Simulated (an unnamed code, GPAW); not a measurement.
## Polarisability and absorbance of two-dimensional TiSeS (model structure)

Wanted: the polarisability per area and the absorbance of a TiSeS (model structure) sheet. The cell was made here by substitution or stacking, whether or not such a phase is known. The cell is first relaxed with the unnamed code.

Calculated with GPAW 26.7.0; DFT, PBE, plane-wave PAW (GPAW data sets), scalar-relativistic, RPA, optical limit.

Most raw output is cut from this account.

## Step 1: The structure

The cell holds 3 atoms: 1 Se, 1 Ti and 1 S. Its edges and angles: a = 3.536 Å, b = 3.536 Å, c = 29.703 Å, α = 90.0°, β = 90.0°, γ = 120.0°. The S of the upper face replaced by Se in a single layer of TiS2. Vacuum lies along c. The height across the vacuum is the one that the program set for its solve, not the one typed.

## Step 2: Relaxation

Spectra hang on bond lengths, so the cell is first brought to its minimum.

This step: DFT, PBE, plane-wave PAW, default files, scalar-relativistic, relaxation (unnamed code).

File input.yaml:

```yaml
crystal:
  lattice:
    - [3.5364918917, 2.9e-09, 0.0]
    - [-1.7682459484, 3.0626918171, 0.0]
    - [0.0, 0.0, 18.8475]
  atoms:
    - { symbol: Se, position: [0.6666666667, 0.3333333333, 0.57829673] }
    - { symbol: Ti, position: [0.0, 0.0, 0.5] }
    - { symbol: S, position: [0.3333333333, 0.6666666667, 0.42170327] }
  periodic: [true, true, false]
kpoints:
  mp_grid: { grid: [7, 7, 1] }
scf:
  occupations: { method: fermi_dirac, width: 0.05 }
hamiltonian:
  xc: pbe
output:
  forces: true
  stress: true
relax:
  f_tol: 0.02
  max_steps: 50
  cell: {}
```

Launch:

```bash
$ dft run input.yaml --threads 1 --pin off --max-ram 4096MiB --backend cpu --events-out ev --progress --plain --runs-dir out
```

Elapsed: 25 s, on 1 thread of Arm Neoverse V2, shared host; peak memory 0.45 GiB.

With the open boundary the program solves in a cell lengthened to 29.7 Å along the normal; volumes below are of that cell.

Relaxation path:

| step | energy less that of the first step (eV) | largest force component (eV/Å) | volume (Å³) |
| --- | --- | --- | --- |
| 1 | 0.0000 | 1.7644 | 321.72 |
| 2 | -0.1540 | 0.1735 | 313.14 |
| 3 | -0.1574 | 0.0952 | 309.45 |
| 4 | -0.1578 | 0.0263 | 309.32 |
| 5 | -0.1578 | 0.0007 | 309.44 |
| 6* | -0.1577 | 0.0007 | 309.44 |

Relaxation steps marked * repeat the geometry before them on a plane-wave basis chosen anew for their cell, so energy and pressure can jump there.

Forces are held to the 6 operations that the run works with; a distortion that breaks them can't arise in this run.

| cell as run | before | after | change |
| --- | --- | --- | --- |
| a (Å) | 3.536 | 3.468 | -1.9 % |
| b (Å) | 3.536 | 3.468 | -1.9 % |

The atoms that moved most (Å, along periodic axes as changes of fractional coordinates times the final cell, across vacuum about the mean position):

| atom | dx | dy | dz | length |
| --- | --- | --- | --- | --- |
| Ti2 | 0.000 | 0.000 | -0.096 | 0.096 |
| Se1 | 0.000 | 0.000 | 0.060 | 0.060 |
| S3 | 0.000 | 0.000 | 0.036 | 0.036 |

Final coordinates:

```xyz
3
Lattice="3.4684 0.0000 0.0000 -1.7342 3.0037 0.0000 0.0000 0.0000 29.7028" Properties=species:S:1:pos:R:3
Se    1.7342    1.0012   10.9595
Ti    0.0000    0.0000    9.3275
S     0.0000    2.0025    7.9843
```

The relaxation ends with a largest force component of 6.9e-4 eV/Å.

## Step 3: Ground state

The self-consistent density comes first; it also tells whether there is a gap, which decides the occupations and the need for a Drude term.

This step: DFT, PBE, plane-wave PAW (GPAW data sets), scalar-relativistic, ground state (GPAW 26.7.0).

The cell differs from the one that the last finished run ended in (c 29.703 → 18.848 Å).

File gs.py:

```python
from ase import Atoms
from ase.dft.bandgap import bandgap
from gpaw import GPAW, PW, FermiDirac

atoms = Atoms(['Se', 'Ti', 'S'],
              cell=[[3.468353237702, 0.000000002864, 0.000000000000],
                    [-1.734176621332, 3.003682011716, 0.000000000000],
                    [0.000000000000, 0.000000000000, 18.847500000000]],
              scaled_positions=[[0.666666666667, 0.333333333333, 0.578927003600],
                                [0.000000000000, 0.000000000000, 0.492337382900],
                                [0.333333333333, 0.666666666667, 0.421072996400]],
              pbc=[True, True, False])
atoms.calc = GPAW(mode=PW(400), xc='PBE', kpts={'size': (7, 7, 1), 'gamma': True},
                  occupations=FermiDirac(0.05), maxiter=150, txt='gs.txt')
print('energy (eV)', atoms.get_potential_energy())
print('Fermi level (eV)', atoms.calc.get_fermi_level())
print('valence electrons', atoms.calc.get_number_of_electrons())
print('gap (eV)', bandgap(atoms.calc, output=None)[0])
print('direct gap (eV)', bandgap(atoms.calc, direct=True, output=None)[0])
atoms.calc.write('gs.gpw')
```

Launch:

```bash
$ OMP_NUM_THREADS=1 python gs.py
```

Numbers from this step:

```
energy       : -17.82 eV
Fermi energy : -1.814 eV
electrons    : 24
```

There are states at the Fermi level within the smearing, so the occupations stay smeared and the carriers get a Drude term.

## Step 4: Bands for the response

At the fixed density, many empty bands are solved on the mesh of the response, since the spectrum sums over them.

This step: DFT, PBE, plane-wave PAW (GPAW data sets), scalar-relativistic, bands at fixed density (GPAW 26.7.0).

File nscf.py:

```python
from ase.dft.bandgap import bandgap
from gpaw import GPAW, FermiDirac

calc = GPAW('gs.gpw').fixed_density(kpts={'size': (30, 30, 1), 'gamma': True}, nbands=53, convergence={'bands': 47},
                                    occupations=FermiDirac(0.05), txt='nscf.txt')
print('gap (eV)', bandgap(calc, output=None)[0])
print('direct gap (eV)', bandgap(calc, direct=True, output=None)[0])
print('top band over the Fermi level (eV)', min(calc.get_eigenvalues(kpt=k)[46] for k in range(len(calc.get_ibz_k_points()))) - calc.get_fermi_level())
calc.write('full.gpw', mode='all')
```

Launch:

```bash
$ OMP_NUM_THREADS=1 python nscf.py
```

## Step 5: Dielectric function, RPA

Local fields let the induced charge screen the field inside the cell, which as a rule lowers ε, most along directions where the density is uneven.

This step: DFT, PBE, plane-wave PAW (GPAW data sets), scalar-relativistic, RPA, optical limit (GPAW 26.7.0).

File df.py:

```python
from gpaw.response.df import DielectricFunction

df = DielectricFunction('full.gpw', frequencies={'type': 'nonlinear', 'domega0': 0.03, 'omega2': 8},
                        ecut=30,
                        eta=0.2,
                        nbands=47,
                        truncation='2D',
                        rate=0.03,
                        txt='df.txt')
for direction in ['x', 'z']:
    df.get_polarizability(xc='RPA', direction=direction, filename=f'df_{direction}.csv')
```

Launch:

```bash
$ OMP_NUM_THREADS=1 python df.py
```

Numbers from this step:

```
strongest absorbance peak : 4.436 eV
peak absorbance           : 10.90 %
```

The absorbance of the free sheet, E ∥ x by photon energy; read off at these points:

| photon energy (eV) | absorbance of the free sheet, E ∥ x (%) |
| --- | --- |
| 0.50 | 1.53 |
| 1.00 | 5.36 |
| 1.31 | 9.33 |
| 1.50 | 7.67 |
| 2.00 | 4.40 |
| 2.50 | 5.19 |
| 3.00 | 5.80 |
| 3.50 | 7.83 |
| 4.00 | 10.8 |
| 4.42 | 10.9 |
| 4.50 | 10.9 |
| 5.00 | 9.37 |
| 5.50 | 8.23 |
| 6.00 | 5.99 |
| 6.50 | 4.57 |
| 7.00 | 4.07 |
| 7.50 | 5.84 |
| 8.00 | 6.03 |
| 8.50 | 6.94 |
| 9.00 | 8.71 |
| 9.50 | 8.66 |
| 10.00 | 9.38 |
| 10.17 | 9.78 |
| 10.50 | 9.20 |
| 11.00 | 7.73 |
| 11.50 | 6.82 |
| 12.00 | 6.56 |
| 12.50 | 7.03 |
| 13.00 | 6.26 |
| 13.50 | 6.24 |
| 14.00 | 6.65 |
| 14.50 | 5.91 |

The Im polarisability per area has structure finer than the step of the table below, so its rows give means over 0.5 eV, whole bins alone (the curve runs from 0.305 to 15.0 eV). Peaks (eV: height): E ∥ x 1.28: 12.5, 3.89: 4.87; E ∥ z 8.09: 0.117, 12.18: 0.221.

Table of Im polarisability per area by photon energy; means over each step:

| photon energy (eV) | E ∥ x (Å) | E ∥ z (Å) |
| --- | --- | --- |
| 1.0 | 9.24 | 9.4e-4 |
| 1.5 | 8.99 | 0.00178 |
| 2.0 | 3.81 | 0.00313 |
| 2.5 | 3.38 | 0.00688 |
| 3.0 | 3.29 | 0.00761 |
| 3.5 | 3.88 | 0.00772 |
| 4.0 | 4.69 | 0.0102 |
| 4.5 | 4.25 | 0.0113 |
| 5.0 | 3.26 | 0.0129 |
| 5.5 | 2.47 | 0.0157 |
| 6.0 | 1.69 | 0.0280 |
| 6.5 | 1.15 | 0.0597 |
| 7.0 | 0.976 | 0.0630 |
| 7.5 | 1.28 | 0.0840 |
| 8.0 | 1.29 | 0.105 |
| 8.5 | 1.41 | 0.0961 |
| 9.0 | 1.66 | 0.0778 |
| 9.5 | 1.58 | 0.0795 |
| 10.0 | 1.61 | 0.115 |
| 10.5 | 1.51 | 0.141 |
| 11.0 | 1.21 | 0.157 |
| 11.5 | 1.00 | 0.190 |
| 12.0 | 0.926 | 0.211 |
| 12.5 | 0.930 | 0.202 |
| 13.0 | 0.811 | 0.186 |
| 13.5 | 0.774 | 0.181 |
| 14.0 | 0.788 | 0.175 |
| 14.5 | 0.690 | 0.186 |

Table of Re polarisability per area by photon energy:

| photon energy (eV) | E ∥ x (Å) | E ∥ z (Å) |
| --- | --- | --- |
| 0.5 | 3.05 | 0.367 |
| 1.0 | 7.39 | 0.369 |
| 1.5 | -1.42 | 0.371 |
| 2.0 | 0.0486 | 0.374 |
| 2.5 | 1.47 | 0.379 |
| 3.0 | 1.54 | 0.378 |
| 3.5 | 1.83 | 0.384 |
| 4.0 | 0.624 | 0.390 |
| 4.5 | -0.422 | 0.396 |
| 5.0 | -1.37 | 0.406 |
| 5.5 | -1.18 | 0.420 |
| 6.0 | -1.24 | 0.442 |
| 6.5 | -0.794 | 0.441 |
| 7.0 | -0.232 | 0.443 |
| 7.5 | 0.114 | 0.442 |
| 8.0 | -0.0812 | 0.446 |
| 8.5 | 0.199 | 0.413 |
| 9.0 | -0.0414 | 0.429 |
| 9.5 | -0.290 | 0.462 |
| 10.0 | -0.289 | 0.490 |
| 10.5 | -0.671 | 0.481 |
| 11.0 | -0.782 | 0.490 |
| 11.5 | -0.680 | 0.486 |
| 12.0 | -0.585 | 0.468 |
| 12.5 | -0.605 | 0.432 |
| 13.0 | -0.608 | 0.445 |
| 13.5 | -0.545 | 0.456 |
| 14.0 | -0.578 | 0.482 |
| 14.5 | -0.639 | 0.530 |

## Step 6: Summary of results

```
strongest absorbance peak : 4.44 eV
peak absorbance           : 10.9 %
```

What this shows: At this level (PBE, RPA) the TiSeS sheet is metallic or nearly so and absorbs 4.4 % of green light at normal incidence. In the base run the highest peak of the absorbance, the carriers’ rise at the lowest energies apart, is 10.9 % of normally incident light, at 4.44 eV (E ∥ x, up to 15 eV). The carriers' damping of 0.03 eV is typed, not computed; it shapes the response at the lowest energies. The run has no spin polarisation; magnetic order or correlation, untested here, could change the spectrum. The sum runs over mesh points, so small or evenly spaced maxima can still be ripples of the mesh. GPAW gives the polarisability directly, with the Coulomb interaction cut off across the sheet. In this version of GPAW the matrix elements of the optical limit are incomplete, which can lower ε − 1 by up to a tenth where first-row anions or d states rule, and shift it by more in d metals. GPAW's carrier term has the form −ωp²/(ω + i·rate)², which damps like twice the rate and fails at low energy, so the curves leave the lowest energies out.

[Machine, clock and banner lines and Python warnings are left out of the logs.]

[Logs are printed without paths, hosts, clocks, repeated set-up lines and the standing remarks that a program may print on its own settings, such as how far it seeks lower states.]

[Hosts, paths, dates, database ids (printed as entryN), source tags and the programs' standing remarks are cut or masked in the printed files.]
